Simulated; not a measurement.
## V_O in SnO2 (P4_2/mnm), charge +1

One charge state (+1) of a vacancy in SnO2 (P4_2/mnm), run in a cell of 72 host atoms with 1 O taken out.

Calculated with an electronic-structure code; plane-wave PAW DFT, r2SCAN; relaxation and single points of a defect supercell at fixed charge in a uniform background.

### Step 1. Starting point

The cell holds 71 atoms: 24 Sn and 47 O. Its edges and angles: a = 9.373 Å, b = 9.373 Å, c = 9.458 Å, α = 90.0°, β = 90.0°, γ = 90.0°. It derives from SnO2 (space group P4_2/mnm). Nearest the centre at fractional (0.403, 0.597, 0.500): Sn25 at 2.03 Å, Sn61 at 2.03 Å, Sn67 at 2.03 Å, O44 at 2.57 Å, O70 at 2.87 Å, O64 at 2.87 Å, O18 at 2.87 Å, O12 at 2.87 Å. The cell carries charge +1.

The host's dielectric constants go in as inputs: (4.60, 4.60, 4.91) for the electrons alone, (13.48, 13.48, 10.42) with the ions, from a response run on this crystal (DFPT, PBEsol) at that run's own cell.

The relaxed host is scaled by −1.5 % along all axes; the dielectric constants are those of the unstrained host.

The cell's shortest repeat is 9.4 Å.

The run is spin-polarised, with the moment locked to 1 μB.

### Step 2. Relaxing the atoms, r2SCAN

Random displacements of about 0.05 Å break the site symmetry at the start, so that the relaxation can reach a distorted minimum if there is one. Forces are taken at one point at (¼, ¼, ¼). The cell holds 1 electron fewer than the neutral one, with a uniform background that keeps it neutral on the whole. The electron count is odd, so at least one spin is unpaired; this run locks the moment at 1 μB.

qp1_M1.relax/input.yaml

```yaml
crystal:
  lattice:
    - [9.37277053, 0.0, 0.0]
    - [0.0, 9.37277053, 0.0]
    - [0.0, 0.0, 9.45801373]
  atoms:
    - { symbol: Sn, position: [0.25, 0.25, 0.16666667] }
    - { symbol: Sn, position: [0.0, 0.0, 0.0] }
    - { symbol: O, position: [0.09702862, 0.40297138, 0.16666667] }
    - { symbol: O, position: [0.40297138, 0.09702862, 0.16666667] }
    - { symbol: O, position: [0.15297138, 0.15297138, 0.0] }
    - { symbol: O, position: [0.34702862, 0.34702862, 0.0] }
    - { symbol: Sn, position: [0.25, 0.25, 0.5] }
    - { symbol: Sn, position: [0.0, 0.0, 0.33333333] }
    - { symbol: O, position: [0.09702862, 0.40297138, 0.5] }
    - { symbol: O, position: [0.40297138, 0.09702862, 0.5] }
    - { symbol: O, position: [0.15297138, 0.15297138, 0.33333333] }
    - { symbol: O, position: [0.34702862, 0.34702862, 0.33333333] }
    - { symbol: Sn, position: [0.25, 0.25, 0.83333333] }
    - { symbol: Sn, position: [0.0, 0.0, 0.66666667] }
    - { symbol: O, position: [0.09702862, 0.40297138, 0.83333333] }
    - { symbol: O, position: [0.40297138, 0.09702862, 0.83333333] }
    - { symbol: O, position: [0.15297138, 0.15297138, 0.66666667] }
    - { symbol: O, position: [0.34702862, 0.34702862, 0.66666667] }
    - { symbol: Sn, position: [0.25, 0.75, 0.16666667] }
    - { symbol: Sn, position: [0.0, 0.5, 0.0] }
    - { symbol: O, position: [0.09702862, 0.90297138, 0.16666667] }
    - { symbol: O, position: [0.40297138, 0.59702862, 0.16666667] }
    - { symbol: O, position: [0.15297138, 0.65297138, 0.0] }
    - { symbol: O, position: [0.34702862, 0.84702862, 0.0] }
    - { symbol: Sn, position: [0.25, 0.75, 0.5] }
    - { symbol: Sn, position: [0.0, 0.5, 0.33333333] }
    - { symbol: O, position: [0.09702862, 0.90297138, 0.5] }
    - { symbol: O, position: [0.15297138, 0.65297138, 0.33333333] }
    - { symbol: O, position: [0.34702862, 0.84702862, 0.33333333] }
    - { symbol: Sn, position: [0.25, 0.75, 0.83333333] }
    - { symbol: Sn, position: [0.0, 0.5, 0.66666667] }
    - { symbol: O, position: [0.09702862, 0.90297138, 0.83333333] }
    - { symbol: O, position: [0.40297138, 0.59702862, 0.83333333] }
    - { symbol: O, position: [0.15297138, 0.65297138, 0.66666667] }
    - { symbol: O, position: [0.34702862, 0.84702862, 0.66666667] }
    - { symbol: Sn, position: [0.75, 0.25, 0.16666667] }
    - { symbol: Sn, position: [0.5, 0.0, 0.0] }
    - { symbol: O, position: [0.59702862, 0.40297138, 0.16666667] }
    - { symbol: O, position: [0.90297138, 0.09702862, 0.16666667] }
    - { symbol: O, position: [0.65297138, 0.15297138, 0.0] }
    - { symbol: O, position: [0.84702862, 0.34702862, 0.0] }
    - { symbol: Sn, position: [0.75, 0.25, 0.5] }
    - { symbol: Sn, position: [0.5, 0.0, 0.33333333] }
    - { symbol: O, position: [0.59702862, 0.40297138, 0.5] }
    - { symbol: O, position: [0.90297138, 0.09702862, 0.5] }
    - { symbol: O, position: [0.65297138, 0.15297138, 0.33333333] }
    - { symbol: O, position: [0.84702862, 0.34702862, 0.33333333] }
    - { symbol: Sn, position: [0.75, 0.25, 0.83333333] }
    - { symbol: Sn, position: [0.5, 0.0, 0.66666667] }
    - { symbol: O, position: [0.59702862, 0.40297138, 0.83333333] }
    - { symbol: O, position: [0.90297138, 0.09702862, 0.83333333] }
    - { symbol: O, position: [0.65297138, 0.15297138, 0.66666667] }
    - { symbol: O, position: [0.84702862, 0.34702862, 0.66666667] }
    - { symbol: Sn, position: [0.75, 0.75, 0.16666667] }
    - { symbol: Sn, position: [0.5, 0.5, 0.0] }
    - { symbol: O, position: [0.59702862, 0.90297138, 0.16666667] }
    - { symbol: O, position: [0.90297138, 0.59702862, 0.16666667] }
    - { symbol: O, position: [0.65297138, 0.65297138, 0.0] }
    - { symbol: O, position: [0.84702862, 0.84702862, 0.0] }
    - { symbol: Sn, position: [0.75, 0.75, 0.5] }
    - { symbol: Sn, position: [0.5, 0.5, 0.33333333] }
    - { symbol: O, position: [0.59702862, 0.90297138, 0.5] }
    - { symbol: O, position: [0.90297138, 0.59702862, 0.5] }
    - { symbol: O, position: [0.65297138, 0.65297138, 0.33333333] }
    - { symbol: O, position: [0.84702862, 0.84702862, 0.33333333] }
    - { symbol: Sn, position: [0.75, 0.75, 0.83333333] }
    - { symbol: Sn, position: [0.5, 0.5, 0.66666667] }
    - { symbol: O, position: [0.59702862, 0.90297138, 0.83333333] }
    - { symbol: O, position: [0.90297138, 0.59702862, 0.83333333] }
    - { symbol: O, position: [0.65297138, 0.65297138, 0.66666667] }
    - { symbol: O, position: [0.84702862, 0.84702862, 0.66666667] }
  host:
    repeats: [2, 2, 3]
    atoms:
      - { symbol: Sn, position: [0.5, 0.5, 0.5] }
      - { symbol: Sn, position: [0.0, 0.0, 0.0] }
      - { symbol: O, position: [0.19405723, 0.80594277, 0.5] }
      - { symbol: O, position: [0.80594277, 0.19405723, 0.5] }
      - { symbol: O, position: [0.30594277, 0.30594277, 0.0] }
      - { symbol: O, position: [0.69405723, 0.69405723, 0.0] }
total_charge: 1
basis:
  ecutwfc: 500
  xc_grid: 2
hamiltonian:
  xc: r2scan
  pseudopotentials: { kind: paw, paw: { folder: soft_1 } }
kpoints:
  mp_grid: { grid: [1, 1, 1], shift: [0.25, 0.25, 0.25] }
magnetization:
  spin_polarized: true
  initial_magnetization: 1
  spin_locking: { lock_magnetization: hard }
scf:
  occupations: { method: fixed }
  max_iter: 60
output:
  forces: true
  charged_corrections:
    epsilon: [4.6, 4.6, 4.91]
    static_epsilon: [13.48, 13.48, 10.42]
    defect_position: [0.402971, 0.597029, 0.5]
relax:
  f_tol: 0.02
  max_steps: 80
  random_displacement: { amplitude: 0.05, seed: 7131 }
checkpoint:
  write: "../qp1_M1.relax.run"
  compress: false
  write_wavefunctions: true
  write_every: 100000
```

The run is started by

```sh
dft run input.yaml --threads 8 --pin off --max-ram 15073MiB --backend cpu --events-out ev --progress --plain --runs-dir out
```

Numbers of over 12 decimals in the logs are rounded to 6 here.

What it wrote:

```text
[... repeated set-up lines and file paths are left out, and long positions are rounded to six places ...]
Warning: This run holds its total moment fixed (magnetization.spin_locking.lock_magnetization: hard) and mixes its density by anderson or broyden (scf.mixing.algorithm, typed or taken by auto). [...]
Engine: dft, aarch64-unknown-linux-gnu
Pseudopotentials: kind: paw
Pseudopotential: Sn, paw, valence charge 14, recommended cutoff 500 eV (meta_gga), soft_1/Sn.paw
Pseudopotential: O, paw, valence charge 6, recommended cutoff 500 eV (meta_gga), soft_1/O.paw
Functional definition: r2SCAN
  parameter k0 = 0.174
  parameter k1 = 0.065
  parameter a1 = 4.9479
  exchange = r2scan_x(k0 = k0, k1 = k1, a1 = a1)
  correlation = r2scan_c
Crystal: 71 atoms, lattice volume = 830.875 Å³
Basis set: ecut = 500 eV, 21079 PW (Γ), exchange–correlation on 144×144×144 points (8 copies of the dense FFT grid, shifted against one another)
Bands: 380, of which v1, the nominal top of the filled ones, is band 309 counted from 1 (308 counted from 0)
Symmetry: 1 space group operations
k-points: 1
Non-local potential: Sn, projectors of the file, l = 0: 2, l = 1: 2, l = 2: 2, l = 3: 1
Non-local potential: O, projectors of the file, l = 0: 2, l = 1: 2, l = 2: 1
PAW form: soft (Blöchl's): semilocal exchange-correlation on the pseudo side does not see the compensation charge
PAW frozen core: Sn, regenerated for the run's functional (the file was generated under x = pbe(κ = 0.804, μ = 0.219515), c = pbe(β = 0.066725))
PAW frozen core: O, regenerated for the run's functional (the file was generated under x = pbe(κ = 0.804, μ = 0.219515), c = pbe(β = 0.066725))
PAW one-centre angular grid: Sn, 590 points (default); XC on 160 Gauss nodes
PAW one-centre angular grid: O, 302 points (default); XC on 160 Gauss nodes
Initial density: superposition of atomic densities (chi_scale 0.1, normalization cell, long waves kept (reshape's long-wave potential 0.27 eV rms))
Starting moments: Σ|m| = 1 μB on 71 of 71 sites
Initial wavefunctions: pseudopotential atomic-orbital guess
Functional: x = r2scan, c = r2scan; τ floored in thin density (d = 2e-4 eV/Å³)
SCF iter   1: F=—  HF=-171672.784305 eV  |F-HF|=—  |Δ(HF+E_count)|=         —  Δρ=4.55e-2 (↑4.46e-2 ↓4.55e-2)  dr2=5.44e1  dr2_τ=1.73e0  dr2_m=5.75e-2  M=1.000 μB ∫|m|=1.049 μB  β_m=1.20  ethr=3.10e-3  ⟨swp⟩=4.0  Hψ=2473  notcnv=0  defer=138
preconditioner: auto → Resta (q_TF=auto, 2.596 Å⁻¹)  ε∞=3.2  [insulator: Δε(μ)=1.491 eV  Ē_g=21.472 eV  n_scr=250 (ndim 8)  ℏωp=32.0 eV  f_vac=0.000  ε∞_Penn≈3.2]
spin=Collinear: Resta preconditioning applied to the charge; magnetization (m = ρ↑ − ρ↓) channel mixes plain (no charge-response kernel on spin).
SCF iter   2: F=—  HF=-171667.635296 eV  |F-HF|=—  |Δ(HF+E_count)|=    5.15e0  Δρ=2.86e-2 (↑2.86e-2 ↓2.85e-2)  dr2=2.00e1  dr2_τ=1.36e-1  dr2_m=8.10e-4  M=1.000 μB ∫|m|=1.129 μB  β_m=1.20  ethr=3.10e-3  ⟨swp⟩=3.0  Hψ=1447  notcnv=0  defer=136  κ⁻¹=1.0e0(r=1)
SCF iter   3: F=—  HF=-171667.514276 eV  |F-HF|=—  |Δ(HF+E_count)|=   1.21e-1  Δρ=1.42e-2 (↑1.41e-2 ↓1.42e-2)  dr2=3.43e0  dr2_τ=4.66e-2  dr2_m=1.12e-3  M=1.000 μB ∫|m|=1.133 μB  β_m=1.20  ethr=3.10e-3  ⟨swp⟩=2.5  Hψ=1157  notcnv=0  defer=136  κ⁻¹=8.0e-2(r=2)
SCF iter   4: F=—  HF=-171667.744646 eV  |F-HF|=—  |Δ(HF+E_count)|=   2.30e-1  Δρ=7.10e-3 (↑6.97e-3 ↓7.10e-3)  dr2=6.96e-1  dr2_τ=1.77e-2  dr2_m=5.65e-4  M=1.000 μB ∫|m|=1.114 μB  β_m=1.20  ethr=5.57e-4  ⟨swp⟩=3.0  Hψ=1249  notcnv=0  defer=138  κ⁻¹=1.3e-2(r=3)
SCF iter   5: F=—  HF=-171667.838499 eV  |F-HF|=—  |Δ(HF+E_count)|=   9.39e-2  Δρ=1.43e-3 (↑1.43e-3 ↓1.31e-3)  dr2=3.20e-2  dr2_τ=7.36e-4  dr2_m=3.70e-4  M=1.000 μB ∫|m|=1.125 μB  β_m=1.20  ethr=1.13e-4  ⟨swp⟩=2.5  Hψ=1059  notcnv=0  defer=139  κ⁻¹=4.3e-4(r=4)
SCF iter   6: F=—  HF=-171667.852906 eV  |F-HF|=—  |Δ(HF+E_count)|=   1.44e-2  Δρ=8.23e-4 (↑7.62e-4 ↓8.23e-4)  dr2=9.39e-3  dr2_τ=2.43e-4  dr2_m=1.81e-4  M=1.000 μB ∫|m|=1.120 μB  β_m=1.20  ethr=5.19e-6  ⟨swp⟩=2.5  Hψ=1216  notcnv=0  defer=139  κ⁻¹=2.9e-4(r=5)
SCF iter   7: F=—  HF=-171667.860594 eV  |F-HF|=—  |Δ(HF+E_count)|=   7.69e-3  Δρ=2.61e-4 (↑2.61e-4 ↓2.53e-4)  dr2=1.09e-3  dr2_τ=2.54e-5  dr2_m=1.31e-5  M=1.000 μB ∫|m|=1.119 μB  β_m=1.20  ethr=1.52e-6  ⟨swp⟩=2.0  Hψ=1381  notcnv=0  defer=139  κ⁻¹=1.8e-5(r=6)
SCF iter   8: F=—  HF=-171667.860649 eV  |F-HF|=—  |Δ(HF+E_count)|=   5.47e-5  Δρ=1.29e-4 (↑1.23e-4 ↓1.29e-4)  dr2=2.97e-4  dr2_τ=6.66e-6  dr2_m=2.96e-6  M=1.000 μB ∫|m|=1.121 μB  β_m=1.20  ethr=1.77e-7  ⟨swp⟩=2.0  Hψ=911  notcnv=0  defer=139  κ⁻¹=8.5e-6(r=7)
SCF iter   9: F=—  HF=-171667.860649 eV  |F-HF|=—  |Δ(HF+E_count)|=   6.94e-7  Δρ=3.42e-5 (↑3.15e-5 ↓3.42e-5)  dr2=2.14e-5  dr2_τ=5.40e-7  dr2_m=9.89e-7  M=1.000 μB ∫|m|=1.121 μB  β_m=1.20  ethr=4.81e-8  ⟨swp⟩=2.0  Hψ=1244  notcnv=0  defer=139  κ⁻¹=1.3e-6(r=8)
SCF iter  10: F=-171667.860665 eV  HF=-171667.860665 eV  |F-HF|=4.55e-7  |Δ(HF+E_count)|=   1.54e-5  Δρ=1.91e-5 (↑1.82e-5 ↓1.91e-5)  dr2=5.42e-6  dr2_τ=1.72e-7  dr2_m=3.81e-8  M=1.000 μB ∫|m|=1.120 μB  ethr=1.62e-9  ⟨swp⟩=4.0  Hψ=2038  notcnv=0
SCF 1 converged in 10 iterations: F = -171667.860665 eV  dr2 = 5.42e-6
[...]
relax step   4: F+E_penalty+E_count = -171670.26400680 eV  Δ(F+E_penalty+E_count) = -2.449e-3 eV  max|allowed force component| = 1.637e-2 eV/Å  Δτ_max = 0.0117 Å  (9 SCF iters, accepted)
NSCF: frozen V_eff on 1 k-points
the band table was solved once a step of the walk had ended and its energy, with any forces and stress, was formed, with the checks that follow a solve (3311 applications of the Hamiltonian). They found nothing against the state; [...]
iter 1 solved again at ethr=3.88e-12 eV; its pass at ethr=3.10e-3 eV (dr2=2.40e-8 eV) is discarded
SCF iter   1: F=—  HF=-171670.264007 eV  |F-HF|=—  |Δ(HF+E_count)|=         —  Δρ=1.22e-6 (↑1.22e-6 ↓1.19e-6)  dr2=2.40e-8  dr2_τ=5.40e-10  dr2_m=3.35e-10  M=1.000 μB ∫|m|=1.101 μB  β_m=1.20  ethr=3.88e-12  ⟨swp⟩=1.5  Hψ=2109  notcnv=0
SCF iter   2: F=-171670.264007 eV  HF=-171670.264007 eV  |F-HF|=1.66e-8  |Δ(HF+E_count)|=   1.50e-8  Δρ=9.15e-7 (↑9.15e-7 ↓9.11e-7)  dr2=1.51e-8  dr2_τ=2.86e-10  dr2_m=1.72e-11  M=1.000 μB ∫|m|=1.101 μB  ethr=3.88e-12  ⟨swp⟩=2.5  Hψ=1386  notcnv=0
SCF 5 converged in 2 iterations: F = -171670.264007 eV  dr2 = 1.51e-8
NSCF: frozen V_eff on 1 k-points
the band table was solved once a step of the walk had ended and its energy, with any forces and stress, was formed, with the checks that follow a solve (2403 applications of the Hamiltonian). They found nothing against the state; [...]
SCF converged after 2 iterations
Stability not checked: this state was not tested for a lower state beside it, because the mixer in use, unlike msr1, does not test its closes by its own steps (another_mixer; see scf.mixing.algorithm and scf.lower_state_search)
Magnetization: 1.0000 μB (309.0000 up, 308.0000 down)
Absolute magnetization: 1.1098 μB (∫|ρ↑−ρ↓|, with the PAW one-centre terms)
Spin contamination: 0.0027 ħ² per cell (⟨S²⟩ above its minimum at these occupations)
Per-site moments (μB) at R_I (Å): [(0.00117168, 0.832869), (0.000250866, 0.832477), (0.00113933, 0.832869), [... 68 left out ...]
Free energy (F): -171670.264007 eV
Harris-Foulkes:  -171670.264007 eV  (|F-HF|=1.66e-8)
Internal energy: -171670.264007 eV  (E = F + TS)
E sigma→0 (E₀):  -171670.264007 eV
Fermi energy:    10.830721 (↑ 10.830721, ↓ 9.333035) eV
--- Per-component energies (eV) ---
  E_band       = -1582.219854
  E_kinetic    = 12140.385133
  E_local      = -37406.558106  (includes V_loc(G=0)·N_el)
  E_nonlocal   = 5936.313090
  E_hartree    = 17230.547535
  E_xc         = -6091.936704
  E_vxc        = -6817.986000  (∫ρ·V_xc dr)
  E_paw        = -113370.963452  (= ΣΔE_a)
  E_vpaw       = -10321.144837  (= ΣTr[D̂ρ^β])
  E_aug_tail   = 0.015063  (compensation charges beyond the density's cutoff)
  E_vtau       = 425.661279  (kinetic-family band-sum trace: ∫τ·v_τ [+ j·A + Jᵃ·Aᵃ] dr)
  E_ewald      = -50124.213043
  E_core_change = 16.146476  (= ΣΔE_core)
  E_smearing   = -0.000000  (= −TS)
  E_closure    = -0.000000  (closes the sum)
  E_deformation_potential = 18.358647  (in the stress; not in F)
  Σ components = -171670.264007   (vs F -171670.264007, Δ=0.00e0)
--- Forces (eV/Å), atoms counted from 1 ---
  atom   1  Sn     0.00205291     0.00224699     0.00331270
  atom   2  Sn    -0.00020740    -0.00077556     0.00064168
  [... 15 atoms left out ...]
  atom  18  O     -0.00717173    -0.00559658     0.00234565
  [... 6 atoms left out ...]
  atom  25  Sn    -0.01120389     0.01638992    -0.00153440
  [... 2 atoms left out ...]
  atom  28  O      0.00580871     0.00372819     0.00864412
  [... 5 atoms left out ...]
  atom  34  O      0.00813602     0.00538553    -0.00684076
  atom  35  O     -0.00377774    -0.00981884    -0.00721776
  [... 8 atoms left out ...]
  atom  44  O      0.01278583    -0.01271514    -0.00048306
  [... 16 atoms left out ...]
  atom  61  Sn    -0.00014404     0.00048934     0.01290029
  [... 2 atoms left out ...]
  atom  64  O      0.00579039     0.00601936    -0.00170106
  [... 2 atoms left out ...]
  atom  67  Sn    -0.00079260    -0.00103117    -0.01550890
  [... 2 atoms left out ...]
  atom  70  O      0.00685844     0.00666644     0.00312496
  [... 1 atom left out ...]
  max |Σ_I F_I| component: 9.61e-4 eV/Å
--- Charged-cell corrections in eV (Makov–Payne, q = +1.000 e, ε = [13.480, 13.480, 10.420]) ---
  F (periodic)     = -171670.264007  (uncorrected; the corrections below are reported, never added to it)
  E_corr1          = +0.174497  (monopole, q²α_M/2ε̄L, of the cell on which ε is isotropic)
  F Makov-Payne    = -171670.089510  (F + E_corr1; no measured alignment; for a localised charge, not one spread in a band: unchecked)
  no potential alignment in this run, which stands beside a crystal: run the host's input off dft write-host-input, and read the two finished runs by dft place-levels (neither reads a slab, a wire or a sheet, whose cell leaves a vacuum)
--- Band table (eV) ---
  k-point 0 ↑: bands = ["-12.2859", "-12.2013", "-12.1967", "-12.1174", [... 372 left out ...] "21.7635", "21.8060", "21.9388", "21.9763"]
  k-point 0 ↓: bands = ["-12.2620", "-12.1857", "-12.1832", "-12.1044", [... 372 left out ...] "21.7823", "21.8263", "21.9544", "21.9909"]
--- Relaxed structure (4 steps of the walk, 4 accepted, 0 SCFs on fresh bases) ---
  F+E_penalty+E_count = -171670.26400680 eV   max|allowed force component| = 1.637e-2 eV/Å
  atoms:
    - { symbol: Sn, position: [0.248966, 0.249842, 0.166727] }
    - { symbol: Sn, position: [0.001829, -0.002690, 0.000275] }
    [... 15 atoms left out ...]
    - { symbol: O, position: [0.344338, 0.351627, 0.664482] }
    [... 6 atoms left out ...]
    - { symbol: Sn, position: [0.246081, 0.752998, 0.500265] }
    [... 2 atoms left out ...]
    - { symbol: O, position: [0.159744, 0.645453, 0.336068] }
    [... 5 atoms left out ...]
    - { symbol: O, position: [0.159949, 0.645236, 0.664374] }
    - { symbol: O, position: [0.353517, 0.839539, 0.664445] }
    [... 8 atoms left out ...]
    - { symbol: O, position: [0.593236, 0.405780, 0.500291] }
    [... 16 atoms left out ...]
    - { symbol: Sn, position: [0.501177, 0.497827, 0.330169] }
    [... 2 atoms left out ...]
    - { symbol: O, position: [0.647572, 0.654697, 0.336057] }
    [... 2 atoms left out ...]
    - { symbol: Sn, position: [0.501274, 0.497938, 0.670415] }
    [... 2 atoms left out ...]
    - { symbol: O, position: [0.647803, 0.654666, 0.664497] }
    [... 1 atom left out ...]
```

Wall time 2.4 min (8 threads of Arm Neoverse V2, shared host); peak memory 4.7 GiB; 18 min of CPU time.

The steps of the relaxation:

```
step  energy less that of the first step (eV)  largest force component (eV/Å)
   1                                   0.0000                          2.8043
   2                                  -2.1032                          0.9365
   3                                  -2.4009                          0.0543
   4                                  -2.4033                          0.0164
```

The atoms that moved most (Å, from the sites as typed, ahead of the random displacement, the mean shift of all atoms taken out):

```
atom      dx      dy      dz  length
 O34   0.067  -0.066  -0.024   0.097
 O29   0.064  -0.065   0.024   0.095
 O28   0.065  -0.064   0.023   0.094
 O35   0.063  -0.064  -0.024   0.092
 O18  -0.024   0.050  -0.023   0.060
 O64  -0.049   0.023   0.023   0.059
 O12  -0.023   0.047   0.023   0.058
 O70  -0.047   0.022  -0.023   0.057
```

The largest force component ends at 0.0164 eV/Å, within the tolerance of 0.02 eV/Å. The energy fell by 2.40 eV, counted from the randomly displaced start.

Neighbours of the ideal centre at the end:

```
atom  distance (Å)
Sn61         2.072
Sn25         2.074
Sn67         2.076
 O44         2.529
 O29         2.788
 O35         2.793
 O28         2.794
 O34         2.795
 O64         2.820
 O70         2.825
 O12         2.830
 O18         2.831
```

[end of part 1 of 2]

[Logs are printed without paths, hosts, clocks, repeated set-up lines and the standing remarks that a program may print on its own settings, such as how far it seeks lower states.]

[Hosts, paths, dates, database ids (printed as entryN), source tags and the programs' standing remarks are cut or masked in the printed files.]

[A defect's name tells the site on which it was built; relaxed atoms can leave that site.]

[For some hosts the program warned that the k-mesh of the response run may be too coarse for force constants and the static dielectric constant; such warnings are not shown here.]
